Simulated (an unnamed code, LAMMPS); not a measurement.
**Glassy 53P2O5-24SrO-24Li2O (mol %) (83 atoms): cheaper and dearer calculations compared**

Aim: see how far forces, energy, pressure and gap of glassy 53P2O5-24SrO-24Li2O (mol %) (83 atoms) move when the settings change, and what each change costs. A setting counts as converged where the r.m.s. difference of forces stays under 1 % of the r.m.s. force.

Method: Kohn-Sham DFT, PBE, PAW (set soft_2), plane waves, in the unnamed code.

**1. The structure**

The cell holds 83 atoms: 18 P, 4 Sr, 8 Li and 53 O. Its edges and angles: a = 10.406 Å, b = 10.406 Å, c = 10.406 Å, α = 90.0°, β = 90.0°, γ = 90.0°. 83 atoms (18 P, 4 Sr, 8 Li, 53 O) placed at random at 2.74 g/cm³, melted at 4000 K for 10 ps at fixed volume with the Morse and Coulomb pair potential with partial charges (Pedone, Malavasi, Menziani, Cormack and Segre, J. Phys. Chem. B 110, 11780 (2006)). Quenched from 4000 K to 300 K at 20 K/ps and fixed volume, held 10 ps at zero pressure, then minimised at fixed cell.

Limits known from the start: The quench rate of 20 K/ps is orders of magnitude faster than experiment, which tends to freeze in extra defects. The starting topology of bonds comes from the classical model, and needn't be the one that DFT or experiment would give. Only the Γ point is sampled in the main run, in a cell whose shortest periodic width is 10 Å.

**2. Making the structure**

A classical potential makes the cell.

This step: classical MD, Morse and Coulomb pair potential with partial charges (Pedone, Malavasi, Menziani, Cormack and Segre, J. Phys. Chem. B 110, 11780 (2006)) (LAMMPS 22 Jul 2025 - Update 4).

Input file in.lmp:

```
# melt-quench of P18Sr4Li8O53
units metal
atom_style charge
boundary p p p
region box block 0 10.3210 0 10.3210 0 10.3210
create_box 4 box
mass 1 30.9738   # P
mass 2 87.6200   # Sr
mass 3 6.9400   # Li
mass 4 15.9990   # O
create_atoms 1 random 18 727410 NULL overlap 1.5 maxtry 2000
create_atoms 2 random 4 727417 NULL overlap 1.5 maxtry 2000
create_atoms 3 random 8 727424 NULL overlap 1.5 maxtry 2000
create_atoms 4 random 53 727431 NULL overlap 1.5 maxtry 2000
pair_style hybrid/overlay pedone 5.5 coul/long 8.0
pair_coeff * * coul/long
pair_coeff 1 4 pedone 0.831326 2.585833 1.800790 1   # P-O
pair_coeff 2 4 pedone 0.019623 1.886000 3.328330 3   # Sr-O
pair_coeff 3 4 pedone 0.001114 3.429506 2.681360 1   # Li-O
pair_coeff 4 4 pedone 0.042395 1.379316 3.618701 22   # O-O
set type 1 charge 3
set type 2 charge 1.2
set type 3 charge 0.6
set type 4 charge -1.2
kspace_style pppm 1.0e-4
neigh_modify delay 0 every 1 check yes
thermo_style custom step time temp pe press density
thermo_modify norm yes
timestep 0.002
thermo 100
min_style cg
minimize 1e-4 1e-4 200 2000
reset_timestep 0
velocity all create 4000 727411 mom yes dist gaussian
# [... 14 lines left out ...]
thermo 1666
fix md all npt temp 300 300 0.2 iso 0 0 2
run 5000 post no
unfix md
thermo 100
min_style cg
minimize 0 1e-3 2000 20000
write_dump all custom glass.dump id type xs ys zs modify sort id
```

Run with:

```console
lmp -in in.lmp -log none -nocite
```

Numbers of over 12 decimals in the logs are rounded to 6 here.

Log:

```text
LAMMPS (22 Jul 2025 - Update 4)
Created orthogonal box = (0 0 0) to (10.321 10.321 10.321)
Created 18 atoms
Created 4 atoms
Created 8 atoms
Created 53 atoms
PPPM initialization ...
  G vector (1/distance) = 0.38740435
  grid = 12 12 12
  estimated relative force accuracy = 5.5075363e-05
   Step          Time           Temp          PotEng         Press         Density
         0   0              0             -5.4864408      427779.38      2.7360005
        87   0.174          0             -18.498059      10750.783      2.7360005
87 steps with 83 atoms
Minimization stats:
  Stopping criterion = energy tolerance
  Energy initial, next-to-last, final =
     -5.48644075971207  -18.4962274157537  -18.4980594140321
  Force two-norm initial, final = 278.10258 3.4029151
  Iterations, force evaluations = 87 116
   Step          Time           Temp          PotEng         Press         Density
[... 12 lines left out ...]
[... 1 line left out ...]
5000 steps with 83 atoms
   Step          Time           Temp          PotEng         Press         Density
[... 12 lines left out ...]
92500 steps with 83 atoms
   Step          Time           Temp          PotEng         Press         Density
[... 3 lines left out ...]
    103292   206.584        333.88271     -18.634954     -15024.121      2.6312577
    103500   207            314.01857     -18.642342     -15508.105      2.6695275
5000 steps with 83 atoms
   Step          Time           Temp          PotEng         Press         Density
    103500   207            314.01857     -18.642342     -15507.869      2.6695275
    103526   207.052        314.01857     -18.67807      -1931.0936      2.6695275
26 steps with 83 atoms
Minimization stats:
  Stopping criterion = linesearch alpha is zero
  Energy initial, next-to-last, final =
     -18.6423415777721  -18.6780701870833  -18.6780701870833
  Force two-norm initial, final = 14.750205 0.55492863
  Iterations, force evaluations = 26 87
```

**3. Plane-wave single point**

This run is the reference for what follows, at a cutoff of 420 eV.

Input file input.yaml:

```yaml
crystal:
  lattice:
    - [10.40597, 0.0, 0.0]
    - [0.0, 10.40597, 0.0]
    - [0.0, 0.0, 10.40597]
  atoms:
    - { symbol: P, position: [0.17508, 0.44774, 0.09774] }
    - { symbol: P, position: [0.4679, 0.07505, 0.31978] }
    - { symbol: P, position: [0.0524, 0.96593, 0.54164] }
    - { symbol: P, position: [0.16367, 0.50808, 0.6234] }
    - { symbol: P, position: [0.34917, 0.87866, 0.91006] }
    - { symbol: P, position: [0.1088, 0.76968, 0.76428] }
    - { symbol: P, position: [0.78344, 0.36049, 0.32199] }
    - { symbol: P, position: [0.21126, 0.21183, 0.27015] }
    - { symbol: P, position: [0.6812, 0.29494, 0.83634] }
    - { symbol: P, position: [0.30339, 0.14604, 0.78683] }
    - { symbol: P, position: [0.53497, 0.18893, 0.59678] }
    - { symbol: P, position: [0.89532, 0.75413, 0.40062] }
    - { symbol: P, position: [0.52837, 0.4501, 0.43608] }
    - { symbol: P, position: [0.01632, 0.03003, 0.13707] }
    - { symbol: P, position: [0.491, 0.67826, 0.61971] }
    - { symbol: P, position: [0.1507, 0.61271, 0.34447] }
    - { symbol: P, position: [0.66946, 0.91552, 0.58928] }
    - { symbol: P, position: [0.71909, 0.72864, 0.15984] }
    - { symbol: Sr, position: [0.00423, 0.25737, 0.82879] }
    - { symbol: Sr, position: [0.77958, 0.64217, 0.80543] }
    - { symbol: Sr, position: [0.52285, 0.47519, 0.09489] }
    - { symbol: Sr, position: [0.8264, 0.9571, 0.90762] }
    - { symbol: Li, position: [0.86232, 0.45346, 0.053] }
    - { symbol: Li, position: [0.42265, 0.77751, 0.22824] }
    - { symbol: Li, position: [0.37255, 0.42588, 0.84974] }
    - { symbol: Li, position: [0.75934, 0.06304, 0.32423] }
    - { symbol: Li, position: [0.3173, 0.84777, 0.45205] }
    - { symbol: Li, position: [0.72057, 0.1566, 0.11501] }
    - { symbol: Li, position: [0.02136, 0.26234, 0.52147] }
    - { symbol: Li, position: [0.2312, 0.85885, 0.20897] }
    - { symbol: O, position: [0.3429, 0.14503, 0.27371] }
    - { symbol: O, position: [0.12458, 0.63593, 0.69767] }
    - { symbol: O, position: [0.22824, 0.8144, 0.84197] }
    - { symbol: O, position: [0.25431, 0.712, 0.32798] }
    - { symbol: O, position: [0.04965, 0.89253, 0.16531] }
    - { symbol: O, position: [0.75218, 0.34561, 0.1802] }
    - { symbol: O, position: [0.4915, 0.13396, 0.45521] }
    - { symbol: O, position: [0.9931, 0.76356, 0.8493] }
    - { symbol: O, position: [0.78203, 0.39863, 0.82538] }
    - { symbol: O, position: [0.9097, 0.42669, 0.33706] }
    - { symbol: O, position: [0.1698, 0.54668, 0.4774] }
    - { symbol: O, position: [0.2849, 0.50457, 0.0239] }
    - { symbol: O, position: [0.97329, 0.08096, 0.57196] }
    - { symbol: O, position: [0.74426, 0.18161, 0.90327] }
    - { symbol: O, position: [0.56288, 0.34056, 0.90618] }
    - { symbol: O, position: [0.96504, 0.87642, 0.45288] }
    - { symbol: O, position: [0.33422, 0.86746, 0.05268] }
    - { symbol: O, position: [0.76679, 0.89119, 0.69266] }
    - { symbol: O, position: [0.17093, 0.26426, 0.39617] }
    - { symbol: O, position: [0.80998, 0.74798, 0.27923] }
    - { symbol: O, position: [0.57618, 0.10864, 0.2323] }
    - { symbol: O, position: [0.08098, 0.86795, 0.65517] }
    - { symbol: O, position: [0.47114, 0.82832, 0.8559] }
    - { symbol: O, position: [0.71722, 0.92713, 0.4537] }
    - { symbol: O, position: [0.27848, 0.25534, 0.87622] }
    - { symbol: O, position: [0.35612, 0.72946, 0.61074] }
    - { symbol: O, position: [0.3415, 0.02285, 0.86479] }
    - { symbol: O, position: [0.77338, 0.23858, 0.39877] }
    - { symbol: O, position: [0.59891, 0.04329, 0.62012] }
    - { symbol: O, position: [0.6351, 0.2481, 0.70166] }
    - { symbol: O, position: [0.88399, 0.06718, 0.18023] }
    - { symbol: O, position: [0.52195, 0.33575, 0.53089] }
    - { symbol: O, position: [0.76973, 0.61888, 0.07714] }
    - { symbol: O, position: [0.71676, 0.84751, 0.07948] }
    - { symbol: O, position: [0.18322, 0.10959, 0.71778] }
    - { symbol: O, position: [0.58785, 0.68683, 0.20716] }
    - { symbol: O, position: [0.66562, 0.44146, 0.37748] }
    - { symbol: O, position: [0.57553, 0.79917, 0.59295] }
    - { symbol: O, position: [0.05326, 0.42715, 0.02399] }
    - { symbol: O, position: [0.43492, 0.43166, 0.32819] }
    - { symbol: O, position: [0.03221, 0.06145, 0.99568] }
    - { symbol: O, position: [0.06058, 0.41044, 0.64567] }
    - { symbol: O, position: [0.29152, 0.46485, 0.67205] }
    - { symbol: O, position: [0.83455, 0.68628, 0.51219] }
    - { symbol: O, position: [0.43919, 0.93497, 0.33386] }
    - { symbol: O, position: [0.5091, 0.57865, 0.50594] }
    - { symbol: O, position: [0.21274, 0.31966, 0.16687] }
    - { symbol: O, position: [0.1517, 0.53334, 0.22] }
    - { symbol: O, position: [0.54761, 0.60443, 0.72942] }
    - { symbol: O, position: [0.17554, 0.97898, 0.46714] }
    - { symbol: O, position: [0.41197, 0.173, 0.68708] }
    - { symbol: O, position: [0.1141, 0.11514, 0.21316] }
    - { symbol: O, position: [0.01981, 0.67864, 0.36168] }
kpoints:
  mp_grid: { grid: [1, 1, 1] }
hamiltonian:
  xc: pbe
scf:
  occupations: { method: fixed }
output:
  forces: true
  stress: true
  populations: true
  dos:
    method: { smearing: { sigma: 0.1 } }
    de: 0.1
    projected: { site_lists: { Li: [Li], O: [O], P: [P], Sr: [Sr] } }
  eigenvalues: true
  write_density: true
  write_potential: true
  volumetric_format: npy
```

Run with:

```console
dft run input.yaml --threads 4 --pin off --max-ram 8192MiB --backend cpu --events-out ev --progress --plain --runs-dir out
```

Log:

```text
Engine: dft, aarch64-unknown-linux-gnu
Pseudopotentials: kind: paw
Pseudopotential: P, paw, valence charge 5, recommended cutoff 420 eV (normal), P.paw
Pseudopotential: Sr, paw, valence charge 10, recommended cutoff 420 eV (normal), Sr.paw
Pseudopotential: Li, paw, valence charge 3, recommended cutoff 420 eV (normal), Li.paw
Pseudopotential: O, paw, valence charge 6, recommended cutoff 420 eV (normal), O.paw
[... 5 lines on functional and potentials left out ...]
Crystal: 83 atoms, lattice volume = 1126.802 Å³
Basis set: ecut = 420 eV, 22119 PW (Γ), exchange–correlation on 144×144×144 points (8 copies of the dense FFT grid, shifted against one another)
Bands: 319, of which v1, the nominal top of the filled ones, is band 236 counted from 1 (235 counted from 0)
Symmetry: 1 space group operations
Space group: P1 (ITA 1), of the structure as read, at distance tolerance 1.0e-4 Å
k-points: 1
[... 9 lines on functional and potentials left out ...]
Initial density: superposition of atomic densities (neutral atoms: chi_scale 0, normalization atom), corrected by the library's trained network
Initial wavefunctions: pseudopotential atomic-orbital guess
Functional: x = pbe(κ = 0.804, μ = 0.219515), c = pbe(β = 0.066725)
SCF iter   1: F=—  HF=-59537.885470 eV  |F-HF|=—  |Δ(HF+E_count)|=         —  Δρ=3.53e-3  dr2=1.84e-1  ethr=1.77e-3  ⟨swp⟩=7.0  Hψ=1304  notcnv=0  defer=81
preconditioner: auto → Resta (q_TF=auto, 2.360 Å⁻¹)  ε∞=3.0  [insulator: Δε(μ)=2.870 eV  Ē_g=16.413 eV  n_scr=250 (ndim 8)  ℏωp=23.4 eV  f_vac=0.161  ε∞_Penn≈3.0]
SCF iter   2: F=—  HF=-59537.855028 eV  |F-HF|=—  |Δ(HF+E_count)|=   3.04e-2  Δρ=1.84e-3  dr2=4.02e-2  ethr=3.89e-5  ⟨swp⟩=4.0  Hψ=569  notcnv=0  defer=81
SCF iter   3: F=—  HF=-59537.853023 eV  |F-HF|=—  |Δ(HF+E_count)|=   2.00e-3  Δρ=7.74e-4  dr2=1.20e-2  ethr=8.52e-6  ⟨swp⟩=3.0  Hψ=442  notcnv=0  defer=81
SCF iter   4: F=—  HF=-59537.850982 eV  |F-HF|=—  |Δ(HF+E_count)|=   2.04e-3  Δρ=2.98e-4  dr2=1.26e-3  ethr=2.55e-6  ⟨swp⟩=3.0  Hψ=440  notcnv=0  defer=81
SCF iter   5: F=—  HF=-59537.850950 eV  |F-HF|=—  |Δ(HF+E_count)|=   3.18e-5  Δρ=1.69e-4  dr2=2.88e-4  ethr=2.67e-7  ⟨swp⟩=2.0  Hψ=542  notcnv=0  defer=81
SCF iter   6: F=—  HF=-59537.850936 eV  |F-HF|=—  |Δ(HF+E_count)|=   1.38e-5  Δρ=5.21e-5  dr2=2.50e-5  ethr=6.10e-8  ⟨swp⟩=3.0  Hψ=469  notcnv=0  defer=81
SCF iter   7: F=—  HF=-59537.853089 eV  |F-HF|=—  |Δ(HF+E_count)|=   2.15e-3  Δρ=2.09e-5  dr2=4.29e-6  ethr=5.30e-9  ⟨swp⟩=3.0  Hψ=528  notcnv=0  defer=81
SCF iter   8: F=—  HF=-59537.853090 eV  |F-HF|=—  |Δ(HF+E_count)|=   1.09e-6  Δρ=8.35e-6  dr2=6.57e-7  ethr=9.10e-10  ⟨swp⟩=3.0  Hψ=472  notcnv=0  defer=81
SCF iter   9: F=-59537.853091 eV  HF=-59537.853091 eV  |F-HF|=4.40e-8  |Δ(HF+E_count)|=   3.04e-7  Δρ=2.35e-6  dr2=6.10e-8  ethr=2.12e-11  ⟨swp⟩=31.0  Hψ=4392  notcnv=0
SCF 1 converged in 9 iterations: F = -59537.853091 eV  dr2 = 6.10e-8
  greatest PAW one-centre occupation: 1.000 electrons in one spin orbital (limit 2), on the Li atom at site 29 (counted from 0), in its partial waves of l = 0
SCF converged after 9 iterations
Free energy (F): -59537.853091 eV
Harris-Foulkes:  -59537.853091 eV  (|F-HF|=4.40e-8)
Internal energy: -59537.853091 eV  (E = F + TS)
E sigma→0 (E₀):  -59537.853091 eV
Fermi energy:    4.333774 eV
--- Per-component energies (eV) ---
  E_band       = -3155.495401
  E_kinetic    = 12009.635413
  E_local      = -33226.847721  (includes V_loc(G=0)·N_el)
  E_nonlocal   = 3639.178590
  E_hartree    = 11833.494374
  E_xc         = -5845.062117
  E_vxc        = -6905.281373  (∫ρ·V_xc dr)
  E_paw        = -29609.891396  (= ΣΔE_a)
  E_vpaw       = -2339.304825  (= ΣTr[D̂ρ^β])
  E_aug_tail   = 0.133968  (compensation charges beyond the density's cutoff)
  E_ewald      = -18338.494201
  E_smearing   = -0.000000  (= −TS)
  E_closure    = -0.000000  (closes the sum)
  Σ components = -59537.853091   (vs F -59537.853091, Δ=0.00e0)
--- Forces (eV/Å), atoms counted from 1 ---
  atom   1  P     -0.32852685    -0.49616858    -1.24420211
  atom   2  P      2.08824029    -0.71148868    -0.12265920
  atom   3  P      1.51640476     1.12188276    -2.18332433
  atom   4  P      2.18059541    -1.97697239     1.71472622
  atom   5  P      3.13621084    -0.21902222     0.25376543
  atom   6  P     -0.37791205     0.95848422     0.15690504
  atom   7  P      2.39919846    -1.61484573     0.53918265
  atom   8  P     -2.40819415     0.31590556     2.73554135
  atom   9  P     -1.07931749    -0.32345151     1.22153694
  atom  10  P     -3.11651182    -0.69210325     0.36948631
  atom  11  P      0.09613861    -0.78118906    -0.38696884
  atom  12  P     -1.68297725    -1.16544012     3.93627192
  atom  13  P      0.35852041    -1.67860729    -2.04615678
  atom  14  P     -1.12841131    -1.93532161    -0.90203462
[...]
atom  82  O      1.92650829     1.11502637     1.08341913
  atom  83  O      1.03062939    -1.17799823    -1.67895850
  max |Σ_I F_I| component: 1.30e-4 eV/Å
--- Stress (GPa, compression-positive) ---
        2.581827       0.020977       0.026727
        0.020979       3.462443       0.787743
        0.026724       0.787747       1.390316
  P = ⅓ Tr σ = 2.4782 GPa (24.782 kbar)
--- Band table (eV) ---
  k-point 0: bands = ["-40.8147", "-40.6304", "-40.6176", "-40.4845", [... 303 levels ...], "12.9408", "13.0197", "13.0582", "13.0939", "13.1328", "13.1580", "13.1941", "13.2132", "13.2693", "13.3106", "13.3899", "13.4390"]
--- Löwdin populations: 83 sites ---
  site symbol       q [e]
     0      P      2.7705
     1      P      2.7716
     2      P      2.8094
[...]
82      O      6.7256
  spilling = 0.016895 (of n_electrons = 472.000000)
```

Wall time 15 s (4 threads of Arm Neoverse V2, shared host); peak memory 1.3 GiB; 57 s of CPU time.

The run gave:

```
free energy                                      : -59537.8531 eV
free energy per atom                             : -717.3235 eV/atom
SCF cycles                                       : 9
pressure                                         : 2.478 GPa
r.m.s. force component                           : 1.102 eV/Å
longest force                                    : 4.437 eV/Å
Fermi energy                                     : 4.334 eV
gap (highest filled to lowest empty level) : 2.396 eV
spilling of the projection                       : 0.0169
```

The r.m.s. force component of 1.1 eV/Å and the pressure of 2.5 GPa set the scale for the differences below.

**4. Cutoff 350 eV**

A lower cutoff means fewer plane waves; the question is what that does to the forces. It goes from 420 to 350 eV.

input.yaml, the sections that differ from step 3:

```yaml
output:
  forces: true
  stress: true
  populations: true
  dos:
    method: { smearing: { sigma: 0.15 } }
    de: 0.1
    projected: { site_lists: { Li: [Li], O: [O], P: [P], Sr: [Sr] } }
  eigenvalues: true
basis:
  ecutwfc: "350 eV"
# crystal, kpoints, hamiltonian, scf: as in step 3
```

Log:

```text
Warning: basis.ecutwfc = 350 eV is below the records' recommended 420 eV, and the density's cutoff is lower with it unless basis.ecutrho_ratio is high enough to keep the records' density cutoff: compare with a run at a higher cutoff
[...]
Crystal: 83 atoms, lattice volume = 1126.802 Å³
Basis set: ecut = 350 eV, 16831 PW (Γ), exchange–correlation on 128×128×128 points (8 copies of the dense FFT grid, shifted against one another)
Bands: 319, of which v1, the nominal top of the filled ones, is band 236 counted from 1 (235 counted from 0)
Symmetry: 1 space group operations
[...]
k-points: 1
[...]
SCF iter   1: F=—  HF=-59533.421918 eV  |F-HF|=—  |Δ(HF+E_count)|=         —  Δρ=5.93e-3  dr2=2.21e-1  ethr=1.77e-3  ⟨swp⟩=7.0  Hψ=1302  notcnv=0  defer=81
[...]
SCF iter   9: F=—  HF=-59533.424926 eV  |F-HF|=—  |Δ(HF+E_count)|=   5.31e-7  Δρ=3.22e-6  dr2=1.01e-7  ethr=2.12e-11  ⟨swp⟩=29.0  Hψ=2851  notcnv=0
SCF iter  10: F=-59533.424926 eV  HF=-59533.424926 eV  |F-HF|=1.68e-9  |Δ(HF+E_count)|=   3.28e-8  Δρ=1.49e-6  dr2=2.07e-8  ethr=2.12e-11  ⟨swp⟩=5.0  Hψ=1017  notcnv=0
SCF 1 converged in 10 iterations: F = -59533.424926 eV  dr2 = 2.07e-8
[...]
SCF converged after 10 iterations
Free energy (F): -59533.424926 eV
[...]
Internal energy: -59533.424926 eV  (E = F + TS)
E sigma→0 (E₀):  -59533.424926 eV
Fermi energy:    4.332339 eV
[...]
Σ components = -59533.424926   (vs F -59533.424926, Δ=0.00e0)
--- Forces (eV/Å), atoms counted from 1 ---
  atom   1  P     -0.32886200    -0.49692923    -1.23195135
  atom   2  P      2.07951239    -0.70291841    -0.11845923
  atom   3  P      1.51306727     1.10559972    -2.18097536
  atom   4  P      2.17637307    -1.95903671     1.70791620
[...]
atom  83  O      1.03138421    -1.17633641    -1.67973252
  max |Σ_I F_I| component: 1.47e-4 eV/Å
--- Stress (GPa, compression-positive) ---
        2.483151       0.013984       0.029042
        0.013985       3.376548       0.791546
        0.029039       0.791549       1.302887
  P = ⅓ Tr σ = 2.3875 GPa (23.875 kbar)
--- Band table (eV) ---
[...]
--- Löwdin populations: 83 sites ---
  site symbol       q [e]
     0      P      2.7657
     1      P      2.7668
     2      P      2.8047
[...]
82      O      6.7300
  spilling = 0.016628 (of n_electrons = 472.000000)
```

The job ended after 11 s (4 threads; peak memory 1.1 GiB).

The program notes that the cutoff lies under the one recommended for these potentials.

Forces differ from the reference by 6.6 meV/Å r.m.s., 0.60 % of their size, within a tolerance of 1 %; the energy by +53 meV/atom, the pressure by -0.091 GPa and the gap by -0.005 eV.

(Part 1 of 3 ends here.)

[Logs are printed without paths, hosts, clocks, repeated set-up lines and the standing remarks that a program may print on its own settings, such as how far it seeks lower states.]

[Hosts, paths, dates, database ids (printed as entryN), source tags and the programs' standing remarks are cut or masked in the printed files.]
